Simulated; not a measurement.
# Glassy 69GeO2-31ZnO (mol %) (78 atoms): where an added charge goes

Aim: add and remove one electron in glassy 69GeO2-31ZnO (mol %) (78 atoms), with atoms held and relaxed, and read trapping energy and localisation.

Method: Kohn-Sham DFT, PBE, PAW (set soft_1), plane waves.

### 1. Set-up

The cell holds 78 atoms: 20 Ge, 9 Zn and 49 O. Cell: a = 10.468 Å, b = 10.468 Å, c = 10.468 Å, α = 90.0°, β = 90.0°, γ = 90.0°. 78 atoms (20 Ge, 9 Zn, 49 O) placed at random at 3.98 g/cm³, melted at 4000 K for 10 ps at fixed volume with the Morse and Coulomb pair potential with partial charges (Pedone, Malavasi, Menziani, Cormack and Segre, J. Phys. Chem. B 110, 11780 (2006)). Quenched from 4000 K to 300 K at 20 K/ps and fixed volume, held 10 ps at zero pressure.

Limits known from the start: The quench rate of 20 K/ps far exceeds what a furnace or splat quench reaches, so expect more defects and frozen-in strain than in a real sample. The network of bonds at the start is that of the classical potential that made the cell, and needn't be the one that DFT or experiment would give. The Brillouin zone is sampled at Γ only, in a cell whose shortest periodic width is 10 Å.

### 2. Single point at the start

The forces at the start show how far the geometry lies from a minimum of this functional.

Input file input.yaml:

```yaml
crystal:
  lattice:
    - [10.46827, 0.0, 0.0]
    - [0.0, 10.46827, 0.0]
    - [0.0, 0.0, 10.46827]
  atoms:
    - { symbol: Ge, position: [0.43747, 0.06195, 0.31239] }
    - { symbol: Ge, position: [0.78025, 0.37304, 0.64663] }
    - { symbol: Ge, position: [0.51455, 0.34224, 0.83452] }
    - { symbol: Ge, position: [0.61642, 0.02272, 0.53251] }
    - { symbol: Ge, position: [0.17979, 0.0398, 0.51008] }
    - { symbol: Ge, position: [0.10667, 0.957, 0.20307] }
    - { symbol: Ge, position: [0.69597, 0.95819, 0.16484] }
    - { symbol: Ge, position: [0.23192, 0.36406, 0.89517] }
    - { symbol: Ge, position: [0.01252, 0.70082, 0.32003] }
    - { symbol: Ge, position: [0.13588, 0.35975, 0.58066] }
    - { symbol: Ge, position: [0.37894, 0.35341, 0.19259] }
    - { symbol: Ge, position: [0.74278, 0.27436, 0.06455] }
    - { symbol: Ge, position: [0.73837, 0.67362, 0.70445] }
    - { symbol: Ge, position: [0.28689, 0.55763, 0.3889] }
    - { symbol: Ge, position: [0.62318, 0.7204, 0.99285] }
    - { symbol: Ge, position: [0.40032, 0.06256, 0.76578] }
    - { symbol: Ge, position: [0.01268, 0.15743, 0.96736] }
    - { symbol: Ge, position: [0.35029, 0.8743, 0.02735] }
    - { symbol: Ge, position: [0.12381, 0.66291, 0.89613] }
    - { symbol: Ge, position: [0.57176, 0.72592, 0.43834] }
    - { symbol: Zn, position: [0.66593, 0.51867, 0.21978] }
    - { symbol: Zn, position: [0.62575, 0.30532, 0.37309] }
    - { symbol: Zn, position: [0.29493, 0.55477, 0.68419] }
    - { symbol: Zn, position: [0.88666, 0.40856, 0.34957] }
    - { symbol: Zn, position: [0.90386, 0.94562, 0.43687] }
    - { symbol: Zn, position: [0.91662, 0.08174, 0.6828] }
    - { symbol: Zn, position: [0.01941, 0.78314, 0.62699] }
    - { symbol: Zn, position: [0.88958, 0.87044, 0.88016] }
    - { symbol: Zn, position: [0.88013, 0.60109, 0.0705] }
    - { symbol: O, position: [0.15977, 0.66523, 0.36963] }
    - { symbol: O, position: [0.92821, 0.57998, 0.24765] }
    - { symbol: O, position: [0.16062, 0.20712, 0.5233] }
    - { symbol: O, position: [0.62564, 0.32174, 0.962] }
    - { symbol: O, position: [0.28134, 0.45838, 0.26255] }
    - { symbol: O, position: [0.25962, 0.46512, 0.51908] }
    - { symbol: O, position: [0.89713, 0.26869, 0.6832] }
    - { symbol: O, position: [0.55638, 0.12799, 0.41264] }
    - { symbol: O, position: [0.77902, 0.04723, 0.55176] }
    - { symbol: O, position: [0.9455, 0.75627, 0.45749] }
    - { symbol: O, position: [0.63471, 0.68707, 0.29744] }
    - { symbol: O, position: [0.42344, 0.63809, 0.42434] }
    - { symbol: O, position: [0.94473, 0.04403, 0.86259] }
    - { symbol: O, position: [0.40873, 0.46743, 0.80868] }
    - { symbol: O, position: [0.34898, 0.3589, 0.02857] }
    - { symbol: O, position: [0.30928, 0.01568, 0.40084] }
    - { symbol: O, position: [0.26777, 0.94007, 0.14695] }
    - { symbol: O, position: [0.37729, 0.19713, 0.24129] }
    - { symbol: O, position: [0.89836, 0.26865, 0.00016] }
    - { symbol: O, position: [0.28765, 0.0295, 0.65036] }
    - { symbol: O, position: [0.0369, 0.06012, 0.10015] }
    - { symbol: O, position: [0.38972, 0.97705, 0.89699] }
    - { symbol: O, position: [0.97081, 0.69807, 0.94096] }
    - { symbol: O, position: [0.70172, 0.58644, 0.04792] }
    - { symbol: O, position: [0.79306, 0.9418, 0.29354] }
    - { symbol: O, position: [0.52362, 0.40494, 0.25172] }
    - { symbol: O, position: [0.65402, 0.68262, 0.56639] }
    - { symbol: O, position: [0.01349, 0.42008, 0.49197] }
    - { symbol: O, position: [0.71719, 0.85103, 0.04098] }
    - { symbol: O, position: [0.85408, 0.79042, 0.72181] }
    - { symbol: O, position: [0.56502, 0.88877, 0.46127] }
    - { symbol: O, position: [0.47639, 0.76681, 0.03497] }
    - { symbol: O, position: [0.04449, 0.96771, 0.59031] }
    - { symbol: O, position: [0.16441, 0.51207, 0.9484] }
    - { symbol: O, position: [0.17005, 0.3835, 0.73842] }
    - { symbol: O, position: [0.79465, 0.52404, 0.70864] }
    - { symbol: O, position: [0.40332, 0.21794, 0.81865] }
    - { symbol: O, position: [0.14356, 0.67067, 0.72907] }
    - { symbol: O, position: [0.538, 0.04223, 0.67244] }
    - { symbol: O, position: [0.08116, 0.00799, 0.35894] }
    - { symbol: O, position: [0.62006, 0.34184, 0.709] }
    - { symbol: O, position: [0.63515, 0.70791, 0.83084] }
    - { symbol: O, position: [0.23162, 0.77382, 0.95736] }
    - { symbol: O, position: [0.76269, 0.34616, 0.2132] }
    - { symbol: O, position: [0.15384, 0.22074, 0.92262] }
    - { symbol: O, position: [0.53173, 0.97694, 0.20314] }
    - { symbol: O, position: [0.03464, 0.8098, 0.20486] }
    - { symbol: O, position: [0.70802, 0.11592, 0.10936] }
    - { symbol: O, position: [0.74489, 0.37982, 0.48488] }
kpoints:
  mp_grid: { grid: [1, 1, 1] }
hamiltonian:
  xc: pbe
  pseudopotentials: { kind: paw, paw: { folder: soft_1 } }
scf:
  occupations: { method: gaussian, width: 0.05 }
output:
  forces: true
```

The run is started by

```console
dft run input.yaml --threads 4 --pin off --max-ram 8192MiB --backend cpu --events-out ev --progress --plain --runs-dir out
```

Numbers of over 12 decimals in the logs are rounded to 6 here.

The program printed:

```text
[...]
Pseudopotentials: kind: paw
Pseudopotential: Ge, paw, valence charge 14, recommended cutoff 420 eV (normal), soft_1/Ge.paw
Pseudopotential: Zn, paw, valence charge 12, recommended cutoff 420 eV (normal), soft_1/Zn.paw
Pseudopotential: O, paw, valence charge 6, recommended cutoff 420 eV (normal), soft_1/O.paw
[... 5 lines on functional and potentials left out ...]
Crystal: 78 atoms, lattice volume = 1147.162 Å³
Basis set: ecut = 420 eV, 22335 PW (Γ), exchange–correlation on 144×144×144 points (8 copies of the dense FFT grid, shifted against one another)
Bands: 419, of which v1, the nominal top of the filled ones, is band 341 counted from 1 (340 counted from 0)
Symmetry: 1 space group operations
Space group: P1 (ITA 1), of the structure as read, at distance tolerance 1.0e-4 Å
k-points: 1
[... 7 lines on functional and potentials left out ...]
Initial density: superposition of atomic densities (chi_scale 0.1, normalization cell, long waves kept (reshape's long-wave potential 1.00 eV rms))
Initial wavefunctions: pseudopotential atomic-orbital guess
[...]
SCF iter   1: F=—  HF=-143587.140107 eV  |F-HF|=—  |Δ(HF+E_count)|=         —  Δρ=1.05e-1  dr2=9.16e1  ethr=3.10e-3  ⟨swp⟩=6.0  Hψ=1696  notcnv=0
preconditioner: auto → Resta (q_TF=auto, 2.502 Å⁻¹)  ε∞=3.0  [insulator: Δε(μ)=1.342 eV  Ē_g=20.045 eV  σ=0.050 eV  W_gap=1.00  n_scr=304 (ndim 8)  ℏωp=28.6 eV  f_vac=0.166  D(μ)=0.00/eV (n_scr^D=0)  ε∞_Penn≈3.0]
SCF iter   2: F=—  HF=-143562.937994 eV  |F-HF|=—  |Δ(HF+E_count)|=    2.42e1  Δρ=3.94e-2  dr2=1.06e1  ethr=3.10e-3  ⟨swp⟩=3.0  Hψ=729  notcnv=0  defer=74
SCF iter   3: F=—  HF=-143560.201280 eV  |F-HF|=—  |Δ(HF+E_count)|=    2.74e0  Δρ=1.73e-2  dr2=2.85e0  ethr=1.55e-3  ⟨swp⟩=3.0  Hψ=643  notcnv=0  defer=46
automatic band count: iteration 3 solves 395 bands in place of 419: the levels show a gap, and the empty bands left out lie too high to hold charge; the band table lists the bands solved (type scf.n_extra_bands for more)
SCF iter   4: F=—  HF=-143559.906305 eV  |F-HF|=—  |Δ(HF+E_count)|=   2.95e-1  Δρ=7.46e-3  dr2=4.13e-1  ethr=4.17e-4  ⟨swp⟩=5.0  Hψ=561  notcnv=0  defer=46
SCF iter   5: F=—  HF=-143559.934164 eV  |F-HF|=—  |Δ(HF+E_count)|=   2.79e-2  Δρ=2.51e-3  dr2=6.07e-2  ethr=6.06e-5  ⟨swp⟩=2.0  Hψ=638  notcnv=0  defer=46
[...]
SCF iter  12: F=—  HF=-143559.968540 eV  |F-HF|=—  |Δ(HF+E_count)|=   7.79e-7  Δρ=6.19e-6  dr2=3.85e-7  ethr=1.09e-9  ⟨swp⟩=2.0  Hψ=588  notcnv=0  defer=46
SCF iter  13: F=-143559.968541 eV  HF=-143559.968541 eV  |F-HF|=6.69e-10  |Δ(HF+E_count)|=   2.88e-7  Δρ=3.16e-6  dr2=9.35e-8  ethr=1.47e-11  ⟨swp⟩=5.0  Hψ=1358  notcnv=0
SCF 1 converged in 13 iterations: F = -143559.968541 eV  dr2 = 9.35e-8
[...]
SCF converged after 13 iterations
Free energy (F): -143559.968541 eV
Harris-Foulkes:  -143559.968541 eV  (|F-HF|=6.69e-10)
Internal energy: -143559.968541 eV  (E = F + TS)
E sigma→0 (E₀):  -143559.968541 eV
Fermi energy:    5.068359 eV
--- Per-component energies (eV) ---
[...]
Σ components = -143559.968541   (vs F -143559.968541, Δ=0.00e0)
--- Forces (eV/Å), atoms counted from 1 ---
  atom   1  Ge    -0.12735907    -0.45519602    -0.55748967
  atom   2  Ge    -1.45684112    -1.13175479     0.62029154
  atom   3  Ge     1.41134438    -0.04769347    -0.16205129
  atom   4  Ge     1.46158637     0.99369146     0.83446191
[...]
atom  78  O     -0.09656902     0.27394147    -2.26502239
  max |Σ_I F_I| component: 3.13e-5 eV/Å
```

Wall time 8.1 s (4 threads of Intel Xeon Platinum 8559C (Emerald Rapids), shared host); peak memory 1.7 GiB; 30 s of CPU time.

The r.m.s. force at the start is 1.1 eV/Å.

### 3. Relaxation

With the cell held, the atoms are moved downhill towards a nearby minimum.

Input file input.yaml:

```yaml
crystal:
  lattice:
    - [10.46827, 0.0, 0.0]
    - [0.0, 10.46827, 0.0]
    - [0.0, 0.0, 10.46827]
  atoms:
    [... the 78 atom lines of step 2 ...]
kpoints:
  mp_grid: { grid: [1, 1, 1] }
hamiltonian:
  xc: pbe
  pseudopotentials: { kind: paw, paw: { folder: soft_1 } }
scf:
  occupations: { method: gaussian, width: 0.05 }
output:
  forces: true
relax:
  f_tol: 0.05
  max_steps: 120
```

The program printed:

```text
[...]
Crystal: 78 atoms, lattice volume = 1147.162 Å³
Basis set: ecut = 420 eV, 22335 PW (Γ), exchange–correlation on 144×144×144 points (8 copies of the dense FFT grid, shifted against one another)
Bands: 419, of which v1, the nominal top of the filled ones, is band 341 counted from 1 (340 counted from 0)
Symmetry: 1 space group operations
[...]
k-points: 1
[...]
SCF iter   1: F=—  HF=-143587.140108 eV  |F-HF|=—  |Δ(HF+E_count)|=         —  Δρ=1.05e-1  dr2=9.16e1  ethr=3.10e-3  ⟨swp⟩=6.0  Hψ=1696  notcnv=0
[...]
SCF iter   9: F=—  HF=-143559.968520 eV  |F-HF|=—  |Δ(HF+E_count)|=   6.45e-5  Δρ=9.72e-5  dr2=8.70e-5  ethr=8.81e-8  ⟨swp⟩=2.0  Hψ=690  notcnv=0  defer=70
SCF iter  10: F=-143559.968537 eV  HF=-143559.968528 eV  |F-HF|=8.65e-6  |Δ(HF+E_count)|=   7.86e-6  Δρ=3.03e-5  dr2=9.84e-6  ethr=9.16e-9  ⟨swp⟩=4.0  Hψ=1186  notcnv=0
SCF 1 converged in 10 iterations: F = -143559.968537 eV  dr2 = 9.84e-6
[...]
relax step   1: F+E_penalty+E_count = -143559.96853669 eV  Δ(F+E_penalty+E_count) = +0.000e0 eV  max|allowed force component| = 3.801e0 eV/Å  Δτ_max = 0.0000 Å  (10 SCF iters, dr2 threshold 6.25e-5 eV, accepted)
[...]
relax step   2: F+E_penalty+E_count = -143564.20036395 eV  Δ(F+E_penalty+E_count) = -4.232e0 eV  max|allowed force component| = 2.314e0 eV/Å  Δτ_max = 0.1370 Å  (7 SCF iters, dr2 threshold 1.00e-4 eV, accepted)
[...]
relax step   3: F+E_penalty+E_count = -143566.89454882 eV  Δ(F+E_penalty+E_count) = -2.694e0 eV  max|allowed force component| = 6.626e-1 eV/Å  Δτ_max = 0.1984 Å  (7 SCF iters, dr2 threshold 1.00e-4 eV, accepted)
relax step   4: F+E_penalty+E_count = -143567.62224908 eV  Δ(F+E_penalty+E_count) = -7.277e-1 eV  max|allowed force component| = 3.581e-1 eV/Å  Δτ_max = 0.2000 Å  (8 SCF iters, dr2 threshold 3.60e-5 eV, accepted)
relax step   5: F+E_penalty+E_count = -143567.89554848 eV  Δ(F+E_penalty+E_count) = -2.733e-1 eV  max|allowed force component| = 2.266e-1 eV/Å  Δτ_max = 0.2000 Å  (8 SCF iters, dr2 threshold 1.05e-5 eV, accepted)
relax step   6: F+E_penalty+E_count = -143568.01244129 eV  Δ(F+E_penalty+E_count) = -1.169e-1 eV  max|allowed force component| = 1.766e-1 eV/Å  Δτ_max = 0.2000 Å  (8 SCF iters, dr2 threshold 1.50e-5 eV, accepted)
relax step   7: F+E_penalty+E_count = -143568.02493038 eV  Δ(F+E_penalty+E_count) = -1.249e-2 eV  max|allowed force component| = 1.115e-1 eV/Å  Δτ_max = 0.0472 Å  (6 SCF iters, dr2 threshold 1.25e-5 eV, accepted)
relax step   8: F+E_penalty+E_count = -143568.03295608 eV  Δ(F+E_penalty+E_count) = -8.026e-3 eV  max|allowed force component| = 8.928e-2 eV/Å  Δτ_max = 0.2000 Å  (8 SCF iters, dr2 threshold 4.95e-6 eV, accepted)
relax step   9: F+E_penalty+E_count = -143568.01794138 eV  Δ(F+E_penalty+E_count) = +1.501e-2 eV  max|allowed force component| = 1.467e-1 eV/Å  Δτ_max = 0.2000 Å  (9 SCF iters, dr2 threshold 3.18e-6 eV, rejected (line search))
relax step  10: F+E_penalty+E_count = -143568.04078828 eV  Δ(F+E_penalty+E_count) = -7.832e-3 eV  max|allowed force component| = 1.090e-1 eV/Å  Δτ_max = 0.0689 Å  (10 SCF iters, accepted)
relax step  11: F+E_penalty+E_count = -143568.04365256 eV  Δ(F+E_penalty+E_count) = -2.864e-3 eV  max|allowed force component| = 3.847e-2 eV/Å  Δτ_max = 0.0420 Å  (6 SCF iters, dr2 threshold 7.61e-6 eV, accepted)
[...]
relax step  12: F+E_penalty+E_count = -143568.04365335 eV  Δ(F+E_penalty+E_count) = -7.965e-7 eV  max|allowed force component| = 3.844e-2 eV/Å  Δτ_max = 0.0000 Å  (4 SCF iters, accepted)
SCF converged after 4 iterations
Free energy (F): -143568.043653 eV
[...]
Internal energy: -143568.043653 eV  (E = F + TS)
E sigma→0 (E₀):  -143568.043653 eV
Fermi energy:    4.827593 eV
[...]
Σ components = -143568.043653   (vs F -143568.043653, Δ=0.00e0)
--- Forces (eV/Å), atoms counted from 1 ---
  atom   1  Ge     0.00368708     0.00689864    -0.02039499
  atom   2  Ge     0.01021583     0.02599752    -0.02359949
  atom   3  Ge     0.02048641     0.01348791     0.01571906
  atom   4  Ge     0.01978751     0.00793415    -0.02450604
[...]
atom  78  O     -0.00117031    -0.00290862     0.00874279
  max |Σ_I F_I| component: 2.39e-4 eV/Å
--- Relaxed structure (12 steps of the walk, 11 accepted, 0 SCFs on fresh bases) ---
  F+E_penalty+E_count = -143568.04365335 eV   max|allowed force component| = 3.844e-2 eV/Å
  atoms:
    - { symbol: Ge, position: [0.420151, 0.057921, 0.314746] }
    - { symbol: Ge, position: [0.787957, 0.380373, 0.639615] }
    - { symbol: Ge, position: [0.529070, 0.340212, 0.828031] }
    - { symbol: Ge, position: [0.623825, 0.010193, 0.531175] }
[...]
- { symbol: O, position: [0.751060, 0.380346, 0.472638] }
```

Run time: 65 s. Hardware: 4 threads; peak memory 1.7 GiB.

The relaxation converged after 12 steps, 8.08 eV below its start, with a largest force component of 0.038 eV/Å.

[end of part 1 of 4]

[Logs are printed without paths, hosts, clocks, repeated set-up lines and the standing remarks that a program may print on its own settings, such as how far it seeks lower states.]

[Hosts, paths, dates, database ids (printed as entryN), source tags and the programs' standing remarks are cut or masked in the printed files.]
